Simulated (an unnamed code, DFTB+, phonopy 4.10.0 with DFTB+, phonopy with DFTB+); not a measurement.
# CdS (Fm-3m): a ladder of cost for phonons, part 2 of 3

What does a cheap method lose on the vibrations of CdS (Fm-3m)?

unnamed code; DFT LDA, scalar-relativistic, plane waves, PAW (first level; the others are named where they enter).

So far, highest frequency (cm⁻¹): step 8 (force constants by phonopy, DFTB+ GFN1-xTB) 271.

## 10. Relaxing the cell, DFTB+ GFN1-xTB

A level has its own equilibrium cell, which is sought here; levels that aren't relaxed below take the first one's cell. 

The input, relax.py:

```python
import os
import numpy as np
from ase.io import read, write
from ase.units import Rydberg
from ase.calculators.dftb import Dftb
from ase.constraints import FixSymmetry
from ase.optimize import BFGS
from ase.filters import FrechetCellFilter

def calculator(label):
    return Dftb(label=label, directory=label, kpts={'size': (12, 12, 12), 'gamma': True}, Hamiltonian_='xTB', Hamiltonian_Method='GFN1-xTB', Hamiltonian_SCCTolerance=1e-8, Hamiltonian_MaxSCCIterations=200, Hamiltonian_Filling='Fermi { Temperature [K] = 1160 }', Hamiltonian_Mixer='Broyden { MixingParameter = 0.1 }')

atoms = read('POSCAR')
atoms.set_constraint(FixSymmetry(atoms))
atoms.calc = calculator('relax')
opt = BFGS(FrechetCellFilter(atoms), trajectory='relax.traj')
if not opt.run(fmax=0.002, steps=60):
    raise RuntimeError('relaxation not converged')
print('cell', atoms.cell.cellpar().round(4), 'volume per atom', round(atoms.get_volume() / len(atoms), 4))
atoms.set_constraint()
if not os.environ.get('OMPI_COMM_WORLD_RANK', '0').strip('0'):
    write('POSCAR_relaxed', atoms, format='vasp', direct=True, parallel=False)
```

The input, POSCAR:

```
Cd S 
 1.0000000000000000
    -2.6697420224999999    0.0000000000000000    2.6697420224999999
     0.0000000000000000    2.6697420224999999    2.6697420224999999
    -2.6697420224999999    2.6697420224999999    0.0000000000000000
 Cd  S  
   1   1
Direct
 -0.0000000000000000  0.0000000000000000 -0.0000000000000000
  0.5000000000000000  0.5000000000000000  0.5000000000000000
```

Run with:

```
$ OMP_NUM_THREADS=2 python relax.py
```

Hardware: 2 threads of Intel Xeon Platinum 8375C at 2.90GHz (Ice Lake), shared host.

Relaxation path:

```
step  energy less that of the first step (eV)  volume (Å³)
   1                                   0.0000        38.06
   2                                  -0.0108        38.49
   3                                  -0.0321        40.44
   4                                  -0.0321        40.55
```

```
conventional cell, symmetrised  before  after  change
                         a (Å)   5.339  5.454  +2.1 %
                         b (Å)   5.339  5.454  +2.1 %
                         c (Å)   5.339  5.454  +2.1 %
              volume (Å³/atom)   19.03  20.28  +6.6 %
```

Final coordinates:

```xyz
2
Lattice="-2.7269 0.0000 2.7269 0.0000 2.7269 2.7269 -2.7269 2.7269 0.0000" Properties=species:S:1:pos:R:3 pbc="T T T"
Cd    0.0000    0.0000    0.0000
S    -2.7269    2.7269    2.7269
```

Numbers from this step:

| Property | Result |
| --- | --- |
| volume per atom | 20.28 Å³ |

Its volume is 6.6 % above that of the first level.

## 11. Displaced cells, DFTB+ GFN1-xTB (own cell)

The input, forces.py:

```python
import os
import numpy as np
from ase.io import read, write
from ase.units import Rydberg
from ase.calculators.dftb import Dftb
from glob import glob

def calculator(label):
    return Dftb(label=label, directory=label, kpts={'size': (4, 4, 4), 'gamma': True}, Hamiltonian_='xTB', Hamiltonian_Method='GFN1-xTB', Hamiltonian_SCCTolerance=1e-8, Hamiltonian_MaxSCCIterations=200, Hamiltonian_Filling='Fermi { Temperature [K] = 1160 }', Hamiltonian_Mixer='Broyden { MixingParameter = 0.1 }')

forces = []
for name in sorted(glob('POSCAR-*')):
    atoms = read(name, format='vasp')
    atoms.calc = calculator(name.replace('POSCAR', 'disp'))
    forces.append(atoms.get_forces())
    print(name, 'energy', round(atoms.get_potential_energy(), 6), 'eV  largest force', round(float(abs(forces[-1]).max()), 5), 'eV/A', flush=True)
np.save('forces.npy', np.array(forces))
```

The input, POSCAR:

```
Cd S 
 1.0000000000000000
    -2.7268633999999996    0.0000000000000000    2.7268633999999978
     0.0000000000000000    2.7268633999999992    2.7268634000000000
    -2.7268633999999996    2.7268633999999969    0.0000000000000000
 Cd  S  
   1   1
Direct
 -0.0000000000000000  0.0000000000000000  0.0000000000000000
  0.5000000000000001  0.5000000000000000  0.4999999999999999
```

The input, displace.py:

```python
import phonopy
from phonopy.interface.calculator import read_crystal_structure, write_supercells_with_displacements
cell, info = read_crystal_structure('POSCAR', interface_mode='vasp')
ph = phonopy.Phonopy(cell, supercell_matrix=[3, 3, 3], primitive_matrix='P')
ph.generate_displacements(distance=0.01)
write_supercells_with_displacements('vasp', ph.supercell, ph.supercells_with_displacements)
ph.save('phonopy_disp.yaml')
print(len(ph.supercells_with_displacements), 'displaced supercells of', len(ph.supercell), 'atoms')
```

Run with:

```
$ python displace.py
$ OMP_NUM_THREADS=2 python forces.py
```

The largest force components lie between 0.017 and 0.020 eV/Å.

## 12. Force constants by phonopy, DFTB+ GFN1-xTB (own cell)

The input, phonons.py:

```python
import numpy as np
import phonopy

ph = phonopy.load('phonopy_disp.yaml', produce_fc=False, is_nac=False)
f = np.load('forces.npy')
ph.forces = f - f.mean(axis=1, keepdims=True)
ph.produce_force_constants()
ph.symmetrize_force_constants()
ph.run_mesh([3, 3, 3], is_gamma_center=True)
m = ph.get_mesh_dict()
for q, w, x in zip(m['qpoints'], m['weights'], m['frequencies']):
    print('q', np.round(q, 4), 'weight', w, 'THz', np.round(x, 3))
ph.run_mesh([15, 15, 15], is_gamma_center=True)
ph.run_thermal_properties(temperatures=[100, 300], cutoff_frequency=0.05)
for t, F, S, C in zip(*ph.thermal_properties.thermal_properties):
    print(f'T {t:.0f} K  F {F:.3f} kJ/mol  S {S:.3f} J/K/mol  Cv {C:.3f} J/K/mol')
```

Run with:

```
$ python phonons.py
```

Worked out from the results:

```
mean frequency                                                     : 108.3 cm⁻¹
Debye temperature (second moment)                                  : 227 K
logarithmic mean frequency                                         : 94.9 cm⁻¹
highest optical zone-centre mode (no LO-TO term)                   : 86.57 cm⁻¹
lowest optical zone-centre mode                                    : 86.57 cm⁻¹
lowest mode on the q mesh (acoustic ones at the zone centre apart) : 46.34 cm⁻¹
zero-point energy per atom                                         : 20.15 meV
heat capacity at 300 K                                             : 24.25 J/(mol atoms K)
vibrational entropy at 300 K                                       : 44.94 J/(mol atoms K)
```

No LO-TO term; unit eigenvectors of the mass-weighted matrix. The modes at Γ (shares of kinetic energy by element, %):

```
mode  frequency (cm⁻¹)  symmetry  Cd %  S %
   1               0.0       T1u    78   22
   2               0.0       T1u    78   22
   3               0.0       T1u    78   22
   4              86.6       T1u    22   78
   5              86.6       T1u    22   78
   6              86.6       T1u    22   78
```

Frequencies (cm⁻¹) at each irreducible wavevector; negative means imaginary. Frequencies by wavevector:

```
   q (fractions)  star  mode 1  mode 2  mode 3  mode 4  mode 5  mode 6
           0 0 0     1       0       0       0   86.57   86.57   86.57
      0.3333 0 0     8   58.62   58.62   68.52   68.52   100.7   230.2
 0.3333 0.3333 0     6   46.34   46.34   88.42   138.8   138.8   214.3
-0.3333 0.3333 0    12   64.76   67.21    93.8   98.83   177.2   200.2
```

Phonopy, no LO-TO term. The phonon branches at the labelled points (cm⁻¹):

```
    point  branch 1  branch 2  branch 3  branch 4  branch 5  branch 6
        Γ         0         0         0        87        87        87
  halfway        38        38        88       124       124       190
        X        48        48        72       154       154       231
  halfway        53        58        72       144       164       221
        U        63        68        80       119       186       197
jump to K        63        68        80       119       186       197
  halfway        35        62        73        91       124       205
        Γ         0         0         0        87        87        87
  halfway        52        52        75        80        80       201
        L        37        37        68        68       129       250
  halfway        65        68        91       105       130       226
        W        62        62        84       152       178       178
  halfway        52        68        70       153       157       213
        X        48        48        72       154       154       231
```

The phonon density of states has structure finer than the step of the table below, so its rows give means over 10 cm⁻¹, whole bins alone (the curve runs from -10 to 267 cm⁻¹). Peaks (cm⁻¹: height): Cd 66.6: 0.126, 89.2: 0.0343; S 85.7: 0.0238, 99.6: 0.0221, 113.5: 0.0223, 127.5: 0.0253, 144.9: 0.0227, 167.5: 0.0141, 216.2: 0.0393.

Phonopy on the run's constants, 17x17x17 mesh, Gaussian sigma 2.0 cm-1. The phonon density of states by wavenumber; means over each step; values in 1/cm⁻¹/cell:

```
wavenumber (cm⁻¹)       Cd        S
                0   7.9e-5   2.3e-5
               10   6.8e-4   1.8e-4
               20  0.00280   6.7e-4
               30  0.00650  0.00131
               40   0.0132  0.00280
               50   0.0386  0.00618
               60   0.0733  0.00856
               70   0.0661   0.0128
               80   0.0183   0.0176
               90   0.0294   0.0178
              100   0.0232   0.0194
              110   0.0121   0.0183
              120  0.00887   0.0177
              130  0.00256   0.0207
              140   8.5e-4   0.0189
              150   6.0e-4   0.0182
              160   3.4e-4   0.0130
              170   3.3e-4   0.0102
              180   1.9e-4  0.00485
              190   2.9e-4  0.00585
              200   3.0e-4   0.0112
              210   4.3e-4   0.0230
              220   4.6e-4   0.0289
              230   2.4e-4   0.0131
              240   1.0e-4  0.00708
              250   1.1e-5  0.00167
              260        0   6.0e-7
```

Harmonic thermodynamic functions per atom, summed by phonopy over a mesh off the zone centre; melting is ignored. Thermodynamic functions:

```
T (K)  F_vib (meV/atom)  S (J/mol-atom/K)  C_V (J/mol-atom/K)
    0             20.15                 0                   0
   50             18.69             8.319               13.11
  100             11.22             19.98               20.04
  200            -18.11             35.25               23.45
  300            -59.97             44.94               24.25
  400            -110.3             51.96               24.55
  500            -167.2             57.46               24.69
  600            -229.1             61.96               24.77
  700            -295.4             65.79               24.81
  800            -365.3              69.1               24.84
  900            -438.5             72.03               24.86
 1000            -514.5             74.65               24.88
```

The highest mode goes from 299 cm⁻¹ in the first level to 250 cm⁻¹, in a cell 6.6 % larger, which alone would push it that way.

## 13. The two compared: unnamed-code LDA and DFTB+ GFN1-xTB (own cell)

Modes are paired by rank here, not by symmetry.

Numbers from this step:

| Item | Value |
| --- | --- |
| root-mean-square difference | 42.86 cm⁻¹ |
| largest difference | 66.06 cm⁻¹ |
| root-mean-square difference on the path | 40 cm⁻¹ |
| largest difference on the path | 67.4 cm⁻¹ |

The 12 of 21 modes that differ most. Frequencies side by side:

```
q (reciprocal lattice)  mode  unnamed LDA (cm⁻¹)  DFTB+ GFN1-xTB (own cell) (cm⁻¹)
                 0 0 0     4                152                             86.57
                 0 0 0     5                152                             86.57
                 0 0 0     6                152                             86.57
            0 0 0.3333     3              108.2                             68.52
            0 0 0.3333     4              108.2                             68.52
            0 0 0.3333     5              137.6                             100.7
            0 0 0.3333     6              275.4                             230.2
       0 0.3333 0.3333     4              198.6                             138.8
       0 0.3333 0.3333     5              198.6                             138.8
      0 0.3333 -0.3333     4              138.9                             98.83
      0 0.3333 -0.3333     5              243.3                             177.2
      0 0.3333 -0.3333     6              251.9                             200.2
```

Lines: unnamed-code LDA. The phonon branches at the labelled points (cm⁻¹):

```
  point  branch 1  branch 2  branch 3  branch 4  branch 5  branch 6
      Γ         0         0         0       152       152       152
halfway        46        46       116       183       183       214
      X        56        56        88       215       215       288
halfway        63        70        87       202       223       281
      U        76        83       100       167       241       260
      K        76        83       100       167       241       260
halfway        50        81        93       124       187       243
      Γ         0         0         0       152       152       152
halfway        62        62       108       126       126       245
      L        67        67        93        93       166       299
halfway        77        87       129       130       186       281
      W        76        76       108       188       244       244
halfway        63        84        86       202       221       274
      X        56        56        88       215       215       288
```

The same for DFTB+ GFN1-xTB (own cell):

```
point  branch 1  branch 2  branch 3  branch 4  branch 5  branch 6
    Γ         0         0         0        87        87        87
    X        48        48        72       154       154       231
    U        63        68        80       119       186       197
    K        63        68        80       119       186       197
    Γ         0         0         0        87        87        87
    L        37        37        68        68       129       250
    W        62        62        84       152       178       178
    X        48        48        72       154       154       231
```

Differences on the mesh leave out the acoustic modes at Γ and count each listed wavevector once.

The largest difference on the solved modes is 66.1 cm⁻¹, 22 % of the first level's highest frequency, between 243 and 177 cm⁻¹ as paired by rank.

## 14. Displaced cells, DFTB+ GFN2-xTB

Extended tight binding keeps a minimal basis and fitted matrix elements, to save cost against DFT; its parameters were fitted to molecules.

This step: GFN2-xTB tight binding, periodic (DFTB+ 25.1).

Edit forces.py of step 11 so:

```diff
@@ -8,3 +8,3 @@
 def calculator(label):
-    return Dftb(label=label, directory=label, kpts={'size': (4, 4, 4), 'gamma': True}, Hamiltonian_='xTB', Hamiltonian_Method='GFN1-xTB', Hamiltonian_SCCTolerance=1e-8, Hamiltonian_MaxSCCIterations=200, Hamiltonian_Filling='Fermi { Temperature [K] = 1160 }', Hamiltonian_Mixer='Broyden { MixingParameter = 0.1 }')
+    return Dftb(label=label, directory=label, kpts={'size': (4, 4, 4), 'gamma': True}, Hamiltonian_='xTB', Hamiltonian_Method='GFN2-xTB', Hamiltonian_SCCTolerance=1e-8, Hamiltonian_MaxSCCIterations=200, Hamiltonian_Filling='Fermi { Temperature [K] = 1160 }', Hamiltonian_Mixer='Broyden { MixingParameter = 0.1 }')
```

The input, POSCAR:

```
Cd S 
 1.0000000000000000
    -2.6697420224999999    0.0000000000000000    2.6697420224999999
     0.0000000000000000    2.6697420224999999    2.6697420224999999
    -2.6697420224999999    2.6697420224999999    0.0000000000000000
 Cd  S  
   1   1
Direct
 -0.0000000000000000  0.0000000000000000 -0.0000000000000000
  0.5000000000000000  0.5000000000000000  0.5000000000000000
```

displace.py is that of step 11.

Run with:

```
$ python displace.py
$ OMP_NUM_THREADS=2 python forces.py
```

The largest force components lie between 0.030 and 0.034 eV/Å.

## 15. Force constants by phonopy, DFTB+ GFN2-xTB

phonons.py is that of step 12.

Run with:

```
$ python phonons.py
```

Worked out from the results:

| Property | Result |
| --- | --- |
| share of modes beyond 3i cm⁻¹ on the dense interpolated mesh | 0.0048 |
| lowest frequency on the path | -28.38 cm⁻¹ |
| highest optical zone-centre mode (no LO-TO term) | 152.5 cm⁻¹ |
| lowest optical zone-centre mode | 152.5 cm⁻¹ |
| lowest mode on the q mesh (acoustic ones at the zone centre apart) | 49.82 cm⁻¹ |

No LO-TO term; unit eigenvectors of the mass-weighted matrix. The modes at Γ (shares of kinetic energy by element, %):

```
mode  frequency (cm⁻¹)  symmetry  Cd %  S %
   1               0.0       T1u    78   22
   2               0.0       T1u    78   22
   3               0.0       T1u    78   22
   4             152.5       T1u    22   78
   5             152.5       T1u    22   78
   6             152.5       T1u    22   78
```

(Continued in part 3 of 3.)

[Host names and launcher messages were left out of these logs when they were recorded.]

[Logs are printed without paths, hosts, clocks, repeated set-up lines and the standing remarks that a program may print on its own settings, such as how far it seeks lower states.]

[Hosts, paths, dates, database ids (printed as entryN), source tags and the programs' standing remarks are cut or masked in the printed files.]
